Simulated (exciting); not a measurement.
The Ca K edge of atom 3 in Ca2AsI, space group R-3m, with 3 As at 2.92 Å (pyramidal, site symmetry 3m), was computed at 2 levels: exchange and screened direct term (singlet BSE) and independent particles. Common settings: exciting, all-electron LAPW+lo, LDA, 3×3×3 shifted k points, 52 conduction bands, |G+q| up to 3 bohr⁻¹, full RPA screening with nempty = 85, Lorentzian half width 0.45 eV.

Energy from the Kohn–Sham onset, core level to the lowest empty state found on the meshes used; all runs on one relative scale:

```csv
E (eV),run 1,run 2
-5.0,0.02,0.01
-4.5,0.03,0.01
-4.0,0.04,0.01
-3.5,0.08,0.01
-3.0,0.08,0.01
-2.5,0.05,0.02
-2.0,0.05,0.02
-1.5,0.06,0.02
-1.0,0.08,0.03
-0.5,0.15,0.04
0.0,0.30,0.06
0.5,0.43,0.10
1.0,0.43,0.18
1.5,0.46,0.28
2.0,0.59,0.31
2.5,0.71,0.30
3.0,0.82,0.33
3.5,0.90,0.40
4.0,0.81,0.52
4.5,0.82,0.56
5.0,0.87,0.57
5.5,0.90,0.58
6.0,0.84,0.66
6.5,0.65,0.75
7.0,0.53,0.71
7.5,0.51,0.58
8.0,0.54,0.53
8.5,0.54,0.57
9.0,0.49,0.60
9.5,0.52,0.53
10.0,0.52,0.55
10.5,0.50,0.53
11.0,0.53,0.52
11.5,0.59,0.51
12.0,0.59,0.57
12.5,0.52,0.63
13.0,0.50,0.59
13.5,0.52,0.58
14.0,0.51,0.61
14.5,0.47,0.62
15.0,0.44,0.60
15.5,0.43,0.55
16.0,0.45,0.51
16.5,0.46,0.53
17.0,0.47,0.56
17.5,0.44,0.61
18.0,0.42,0.59
18.5,0.42,0.56
19.0,0.46,0.55
```

Question: Which run is which, and why?

Run 1: exchange and screened direct term (singlet BSE); highest local maximum in the window at 5.7 eV. Run 2: independent particles; highest local maximum in the window at 6.6 eV. The attractive direct term pulls weight down: the curves pass 0.14 at -0.5 and 0.8 eV in the order of the runs. Fine structure above the first lines is partly noise of the 27-point mesh.

Measured cost of this study's runs, whether or not they are used above (exciting, LDA, LAPW, Ca2AsI, 4 atoms, k-mesh 3×3×3), on shared hosts:

| run | empty bands | hardware | runs | wall time |
| --- | --- | --- | --- | --- |
| SCF | – | 4 MPI ranks of Intel Xeon at 2.70GHz | 2 | 46 to 51 s each |
| core-level BSE | 52 | 4 MPI ranks of Intel Xeon at 2.70GHz | 1 | 48 min |
| independent-particle core spectrum, from stored matrix elements | 52 | 4 threads of Intel Xeon at 2.70GHz | 1 | 3 s |

Each time is that of one step. Some steps read the files of earlier runs, which need not all be listed here.

[Banner, clock and machine lines of the logs are left out without a mark of their own.]

[Logs are printed without paths, hosts, clocks, repeated set-up lines and the standing remarks that a program may print on its own settings, such as how far it seeks lower states.]

[Hosts, paths, dates, database ids (printed as entryN), source tags and the programs' standing remarks are cut or masked in the printed files.]
